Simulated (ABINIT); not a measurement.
# A GW chain in ABINIT: LiNbO3 (R3c)

Wanted: ground state, empty states, screening and self-energy for LiNbO3 (R3c).

Method: LDA and many-body steps on it, plane waves, in ABINIT 10.8.3.

Report form: the programs' logs are mostly left out.

### 1. Set-up

The structure is trigonal, space group R3c (No. 161). Conventional cell: a = 5.152 Å, b = 5.152 Å, c = 13.869 Å, α = 90.00°, β = 90.00°, γ = 120.00°. Nearest to Li lie 6 O at 2.07 to 2.24 Å. Nb has 6 O at 1.88 to 2.13 Å nearest. Nearest to O lie 2 Nb at 1.88 to 2.13 Å and 2 Li at 2.07 to 2.24 Å. Farther neighbours and most contacts between anions are not listed.

The cell and positions come from the Crystallography Open Database and are kept as given unless a step says otherwise.

### 2. Ground state

This step: ABINIT 10.8.3; DFT, LDA, plane waves, norm-conserving pseudopotentials.

The ground-state density comes first.

File run.abi:

```
acell 3*1.0 Angstrom
rprim 
  2.575800000019 1.487138823389 4.623000000000
  -2.575800000018 1.487138823389 4.623000000000
  0.000000000000 -2.974277646779 4.623000000000
ntypat 3
znucl 3 41 8
natom 10
typat 1 1 2 2 3 3 3 3 3 3
xred 
  0.281500000000 0.281500000000 0.281500000000
  0.781500000000 0.781500000000 0.781500000000
  0.000055000000 0.000055000000 0.000055000000
  0.500055000000 0.500055000000 0.500055000000
  0.112310000000 0.358360000000 0.719590000000
  0.719590000000 0.112310000000 0.358360000000
  0.358360000000 0.719590000000 0.112310000000
  0.219590000000 0.858360000000 0.612310000000
  0.858360000000 0.612310000000 0.219590000000
  0.612310000000 0.219590000000 0.858360000000
pp_dirpath "pseudos"
pseudos "Li.upf, Nb.upf, O.upf"
ecut 37
ngkpt 4 4 4
nshiftk 1
shiftk 0 0 0
kptopt 1
chksymbreak 0
nband 43
occopt 1
tolvrs 1e-08
nstep 60
prtwf 0
optforces 0
optstress 0
indata_prefix "in"
outdata_prefix "out"
tmpdata_prefix "tmp"
```

On the command line:

```
$ OMP_NUM_THREADS=1 mpirun -n 4 abinit run.abi > log
```

The job ended after 1.7 min (4 MPI ranks of Arm Neoverse V1, shared host; peak memory 0.49 GiB; 6.7 min of CPU time).

This step gave:

```
total energy               : -6488.9173 eV
gap                        : 3.557 eV
k of the valence top       : 0, 0, 0
k of the conduction bottom : 0, 0, 0
least direct gap           : 3.557 eV
```

The gap is direct, at Γ.

### 3. Bands along the symmetry lines

Levels along a band path, at the cheap level, show where the edges lie and whether the meshes to come will hold them.

run.abi, as its differences from that of step 2:

```diff
@@ -23,14 +23,45 @@
 ecut 37
-ngkpt 4 4 4
-nshiftk 1
-shiftk 0 0 0
-kptopt 1
-chksymbreak 0
-nband 43
-occopt 1
-tolvrs 1e-08
-nstep 60
+iscf -2
+irdden 1
+kptopt 0
+nkpt 31
+kpt 
+  0.00000000 0.00000000 0.00000000
+  -0.12500000 -0.12500000 -0.12500000
+  -0.25000000 -0.25000000 -0.25000000
+  -0.37500000 -0.37500000 -0.37500000
+  -0.50000000 -0.50000000 -0.50000000
+  -0.50000000 -0.43391329 -0.56608671
+  -0.50000000 -0.36782657 -0.63217342
+  -0.50000000 -0.30173986 -0.69826014
+  -0.50000000 -0.23565315 -0.76434685
+  -0.23565315 0.23565315 -0.50000000
+  -0.17673986 0.17673986 -0.50000000
+  -0.11782658 0.11782658 -0.50000000
+  -0.05891329 0.05891329 -0.50000000
+  0.00000000 0.00000000 -0.50000000
+  0.00000000 0.00000000 -0.37500000
+  0.00000000 0.00000000 -0.25000000
+  0.00000000 0.00000000 -0.12500000
+  0.00000000 0.00000000 0.00000000
+  0.00000000 0.09195664 -0.09195664
+  0.00000000 0.18391329 -0.18391329
+  0.00000000 0.27586993 -0.27586993
+  0.00000000 0.36782657 -0.36782657
+  -0.36782657 0.00000000 -0.63217343
+  -0.40086993 0.00000000 -0.59913007
+  -0.43391329 0.00000000 -0.56608671
+  -0.46695664 0.00000000 -0.53304336
+  -0.50000000 0.00000000 -0.50000000
+  -0.37500000 0.00000000 -0.37500000
+  -0.25000000 0.00000000 -0.25000000
+  -0.12500000 0.00000000 -0.12500000
+  0.00000000 0.00000000 0.00000000
+istwfk *1
+nband 48
+nbdbuf 9
+tolwfr 1e-07
+nstep 50
 prtwf 0
-optforces 0
-optstress 0
+prtvol 0
 indata_prefix "in"
```

It took 72 s on 4 MPI ranks; peak memory 0.51 GiB; 4.8 min of CPU time.

This step gave:

```
gap                        : 3.526 eV
k of the valence top       : -0.125, -0.125, -0.125
k of the conduction bottom : -0.125, 0, -0.125
least direct gap           : 3.557 eV
```

The gap is 3.526 eV, −0.032 eV from the run before at this level.

Electronic bands along the path, in eV, zero at the top of the highest filled band:

| point | band 31 | band 32 | band 33 | band 34 | band 35 | band 36 | band 37 | band 38 |
| --- | --- | --- | --- | --- | --- | --- | --- | --- |
| Γ | -0.69 | -0.49 | -0.01 | -0.01 | 3.55 | 3.55 | 4.02 | 5.17 |
| halfway | -0.63 | -0.42 | -0.03 | -0.03 | 3.99 | 3.99 | 4.18 | 5.10 |
| T | -0.33 | -0.33 | -0.33 | -0.33 | 4.62 | 4.62 | 4.83 | 4.83 |
| halfway | -0.58 | -0.58 | -0.26 | -0.26 | 4.27 | 4.27 | 4.78 | 4.78 |
| H2 | -0.59 | -0.59 | -0.27 | -0.27 | 3.88 | 3.88 | 4.73 | 4.73 |
| jump to H0 | -0.59 | -0.59 | -0.27 | -0.27 | 3.88 | 3.88 | 4.73 | 4.73 |
| halfway | -0.48 | -0.48 | -0.19 | -0.19 | 3.76 | 3.76 | 4.74 | 4.74 |
| L | -0.30 | -0.30 | -0.23 | -0.23 | 3.86 | 3.86 | 4.70 | 4.70 |
| halfway | -0.48 | -0.41 | -0.22 | -0.08 | 3.61 | 3.71 | 4.16 | 4.89 |
| Γ | -0.69 | -0.49 | -0.01 | -0.01 | 3.55 | 3.55 | 4.02 | 5.17 |
| halfway | -0.51 | -0.35 | -0.29 | -0.06 | 3.65 | 3.92 | 4.16 | 4.70 |
| S0 | -0.73 | -0.51 | -0.41 | -0.11 | 3.53 | 4.05 | 4.66 | 4.75 |
| jump to S2 | -0.73 | -0.51 | -0.41 | -0.11 | 3.53 | 4.05 | 4.66 | 4.75 |
| halfway | -0.73 | -0.61 | -0.44 | -0.15 | 3.57 | 4.11 | 4.60 | 4.73 |
| F | -0.72 | -0.67 | -0.48 | -0.20 | 3.64 | 4.12 | 4.60 | 4.65 |
| halfway | -0.71 | -0.37 | -0.30 | -0.09 | 3.62 | 4.10 | 4.21 | 4.69 |
| Γ | -0.69 | -0.49 | -0.01 | -0.01 | 3.55 | 3.55 | 4.02 | 5.17 |

### 4. Empty states on the mesh, 2×2×2 mesh, 220 bands

The sums over transitions need many empty states on a uniform mesh; this step solves for them.

File run.abi:

```
acell 3*1.0 Angstrom
rprim 
  2.575800000019 1.487138823389 4.623000000000
  -2.575800000018 1.487138823389 4.623000000000
  0.000000000000 -2.974277646779 4.623000000000
ntypat 3
znucl 3 41 8
natom 10
typat 1 1 2 2 3 3 3 3 3 3
xred 
  0.281500000000 0.281500000000 0.281500000000
  0.781500000000 0.781500000000 0.781500000000
  0.000055000000 0.000055000000 0.000055000000
  0.500055000000 0.500055000000 0.500055000000
  0.112310000000 0.358360000000 0.719590000000
  0.719590000000 0.112310000000 0.358360000000
  0.358360000000 0.719590000000 0.112310000000
  0.219590000000 0.858360000000 0.612310000000
  0.858360000000 0.612310000000 0.219590000000
  0.612310000000 0.219590000000 0.858360000000
pp_dirpath "pseudos"
pseudos "Li.upf, Nb.upf, O.upf"
ecut 37
ngkpt 2 2 2
nshiftk 1
shiftk 0 0 0
kptopt 1
chksymbreak 0
iscf -2
irdden 1
istwfk *1
nband 220
nbdbuf 20
tolwfr 1e-09
nstep 60
prtvol 0
indata_prefix "in"
outdata_prefix "out"
tmpdata_prefix "tmp"
```

Run time: 97 s. Hardware: 4 MPI ranks; peak memory 0.51 GiB; 6.4 min of CPU time.

Numbers from this step:

- gap: 3.557 eV
- k of the valence top: 0, 0, 0
- k of the conduction bottom: 0, 0, 0
- least direct gap: 3.557 eV
- k points computed: 4
- lowest point of the top converged band, above the valence top: 69.7640 eV

On this mesh the gap is 3.557 eV.

### 5. Screening, 2×2×2 mesh, 200 bands, screening to 106.1 eV

The RPA dielectric matrix is built and inverted for each q.

This step: RPA screening on LDA, plane waves, norm-conserving pseudopotentials.

run.abi, as its differences from that of step 4:

```diff
@@ -28,10 +28,11 @@
 chksymbreak 0
-iscf -2
-irdden 1
 istwfk *1
-nband 220
-nbdbuf 20
-tolwfr 1e-09
-nstep 60
-prtvol 0
+occopt 1
+irdwfk 1
+optdriver 3
+nband 200
+ecuteps 3.9
+inclvkb 2
+awtr 1
+symchi 1
 indata_prefix "in"
```

It took 86 s on 4 MPI ranks; peak memory 1.9 GiB; 5.7 min of CPU time.

Numbers from this step:

* ε∞ with local fields, on this mesh, along the program's q direction: 5.346
* the same without local fields: 5.953
* plasma frequency: 29.71 eV
* plane waves in the screening matrix: 277

Local fields lower ε∞ by 10 %. On a Γ-centred mesh this coarse the value itself is usually too large, while a short band sum pulls it down.

### 6. Self-energy, 2×2×2 mesh, 200 bands, screening to 106.1 eV

The self-energy is evaluated for the states that the input lists, and the levels follow from it, in one-shot runs by the linearised quasiparticle equation.

This step: G0W0 on LDA, plane waves, norm-conserving pseudopotentials.

run.abi, as its differences from that of step 5:

```diff
@@ -31,8 +31,21 @@
 irdwfk 1
-optdriver 3
+optdriver 4
 nband 200
+gwcalctyp 0
+ecutsigx 37
+symsigma 1
+nkptgw 4
+kptgw 
+  0.0000000000 0.0000000000 0.0000000000
+  0.5000000000 0.0000000000 0.0000000000
+  0.5000000000 0.5000000000 0.0000000000
+  0.5000000000 0.5000000000 0.5000000000
+bdgw 
+  17 40
+  17 40
+  17 40
+  17 40
 ecuteps 3.9
-inclvkb 2
-awtr 1
-symchi 1
+irdscr 1
+ppmodel 1
 indata_prefix "in"
```

It took 2 min on 4 MPI ranks; peak memory 2.4 GiB.

Numbers from this step:

```yaml
g0w0_gap_on_the_mesh: 5.218 eV
starting_gap_on_the_mesh: 3.557 eV
k_of_the_valence_top: 0, 0, 0
k_of_the_conduction_bottom: 0, 0, 0
z_at_the_valence_top: 0.78
z_at_the_conduction_bottom: 0.82
least_direct_g0w0_gap_on_the_computed_points: 5.218 eV
```

The gap on the mesh goes from 3.56 eV to 5.22 eV, a correction of +1.66 eV.

Limits: finite bands, cutoff and mesh; no spin-orbit coupling; coarse k mesh. v1 is the top filled band, c1 the lowest empty one. The levels before and after the correction (eV, zero at the valence-band top of each column):

```csv
,conduction bottom,valence top
Kohn-Sham,3.56,0.00
G0W0,5.22,0.00
```

```
             level  energy (eV)
Kohn-Sham     Γ v4       -0.681
Kohn-Sham     Γ v3       -0.481
Kohn-Sham  Γ v2-v1        0.000
Kohn-Sham  Γ c1-c2        3.557
Kohn-Sham     Γ c3        4.027
Kohn-Sham     Γ c4        5.182
     G0W0     Γ v4       -0.726
     G0W0     Γ v3       -0.563
     G0W0  Γ v2-v1        0.000
     G0W0  Γ c1-c2        5.218
     G0W0     Γ c3        5.680
     G0W0     Γ c4        7.014
```

### 7. Where the time went

Times are wall times on 4 MPI ranks of Arm Neoverse V1, shared host, good to a factor of about two.

| step | time | share | memory (GiB) |
| --- | --- | --- | --- |
| ground state | 1.7 min | 21 % | 0.49 |
| bands along the symmetry lines | 72 s | 15 % | 0.51 |
| empty states on the mesh | 97 s | 20 % | 0.51 |
| screening | 86 s | 18 % | 1.9 |
| self-energy | 2 min | 25 % | 2.4 |

### 8. Results

```yaml
lda_gap: 3.53 eV, indirect (only 32 meV under the direct gap)
g0w0_gap_on_the_mesh: 5.22 eV
g0w0_gap_over_the_zone_rigid_shift: 5.19 eV
gw_settings: 2×2×2 mesh, 200 bands, screening to 106.1 eV, Godby-Needs plasmon pole
known_limits: not at the basis limit; no spin-orbit coupling; coarse k mesh
```

G0W0 moves the gap on the mesh from 3.56 eV to 5.22 eV (+1.66 eV), with Z of 0.78 and 0.82 at the edges. The mesh misses the band edges by 0.03 eV in all; a rigid shift gives 5.19 eV for the zone. Local fields lower the RPA ε∞ on this mesh from 5.95 to 5.35; a Γ-centred mesh this coarse tends to raise both, most where the direct gap is narrow, while a short band sum lowers them. Bands and cutoff are finite, so the gap is not at the basis limit. The miss can reach some tenths of an eV and take either sign; the mesh is an error of its own. The 2×2×2 mesh is coarse for this cell, which bears on the long-range parts of exchange and screening. The many-body steps are scalar-relativistic: spin-orbit coupling is not in them.

[Paths, hosts, dates, memory and timing lines, banners, echoed tables and standing remarks are left out of the program output.]

[Logs are printed without paths, hosts, clocks, repeated set-up lines and the standing remarks that a program may print on its own settings, such as how far it seeks lower states.]

[Runs of the session that timed out or met a known fault of the program may be left out.]

[Hosts, paths, dates, database ids (printed as entryN), source tags and the programs' standing remarks are cut or masked in the printed files.]

[G0W0 gaps are taken among the corrected bands and points alone; a level outside them can change the order at an edge.]

[Where the unnamed code stands beside ABINIT at settings called matched, ABINIT's density can come from a denser mesh and the files from another edition; pairs whose starting gaps differed by over 0.03 eV were left out, so agreement reads better than it is.]
